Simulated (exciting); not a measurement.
Consider RbBe2BO3F2, space group R32.

```
Rb F O B Be
1.0
     2.21935    1.28134    6.60667
    -2.21935    1.28134    6.60667
     0.00000   -2.56268    6.60667
Rb F O B Be
1 2 3 1 2
Direct
  0.00000 0.00000 0.00000
  0.72767 0.72767 0.72767
  0.27233 0.27233 0.27233
  0.50000 0.80805 0.19195
  0.80805 0.19195 0.50000
  0.19195 0.50000 0.80805
  0.50000 0.50000 0.50000
  0.80487 0.80487 0.80487
  0.19513 0.19513 0.19513
```

Absorber: atom 4, with nearest neighbours 1 B at 1.37 Å and 2 Be at 1.64 Å (site symmetry 2). Method: exciting, all-electron LAPW+lo, LDA, exchange and screened direct term (singlet BSE), 3×3×3 shifted k points, 43 conduction bands, |G+q| up to 3 bohr⁻¹, full RPA screening with nempty = 75, Lorentzian half width 0.45 eV.

What does the O K spectrum look like, and is there a bound core exciton?

Bound core exciton? Yes on this mesh: the first bright state (over 5 % of the brightest) lies at -2.40 eV from the Kohn–Sham onset and at -2.69 eV from the lowest bare transition of its own mesh; weaker or dark states reach down to -2.46 eV. Maxima (height): -2.4 eV (0.67), 1.7 eV (0.46) and 4.4 eV (1.00).

Energy from the Kohn–Sham onset, core level to the lowest empty state found on the meshes used; Im ε in relative units:

```csv
E (eV),Im ε
-5.5,0.02
-5.0,0.03
-4.5,0.04
-4.0,0.06
-3.5,0.11
-3.0,0.26
-2.5,0.64
-2.0,0.41
-1.5,0.22
-1.0,0.17
-0.5,0.23
0.0,0.30
0.5,0.33
1.0,0.40
1.5,0.45
2.0,0.44
2.5,0.46
3.0,0.58
3.5,0.74
4.0,0.90
4.5,1.00
5.0,0.86
5.5,0.76
6.0,0.61
6.5,0.50
7.0,0.45
7.5,0.40
8.0,0.38
8.5,0.36
9.0,0.35
9.5,0.33
10.0,0.29
10.5,0.24
11.0,0.22
11.5,0.23
12.0,0.22
12.5,0.19
13.0,0.16
13.5,0.15
14.0,0.15
14.5,0.14
15.0,0.13
15.5,0.12
16.0,0.10
16.5,0.09
17.0,0.09
17.5,0.09
18.0,0.09
```

A mesh of 27 points doesn't converge binding energies, and fine structure above the first lines is partly noise of the mesh. The kernel cutoff is low for a compact core orbital, so the effect of exchange is a lower bound. The zero comes from the unshifted 3×3×3 ground-state mesh; it is exact only where the band minimum lies on that mesh. The structure is a published determination, not relaxed.

Wall times in the study that this comes from, which may hold more runs than are used here (exciting, LDA, LAPW, RbBe2BO3F2, 9 atoms, k-mesh 3×3×3), all on 4 MPI ranks of Arm Neoverse V1, shared host:

| run | empty bands | runs | wall time |
| --- | --- | --- | --- |
| SCF | – | 2 | 5.2 to 5.5 min each |
| core-level BSE | 43 | 1 | 43 min |

Each time is that of one step. Some steps read the files of earlier runs, which need not all be listed here.

[Banner, clock and machine lines of the logs are left out without a mark of their own.]

[Logs are printed without paths, hosts, clocks, repeated set-up lines and the standing remarks that a program may print on its own settings, such as how far it seeks lower states.]

[Hosts, paths, dates, database ids (printed as entryN), source tags and the programs' standing remarks are cut or masked in the printed files.]
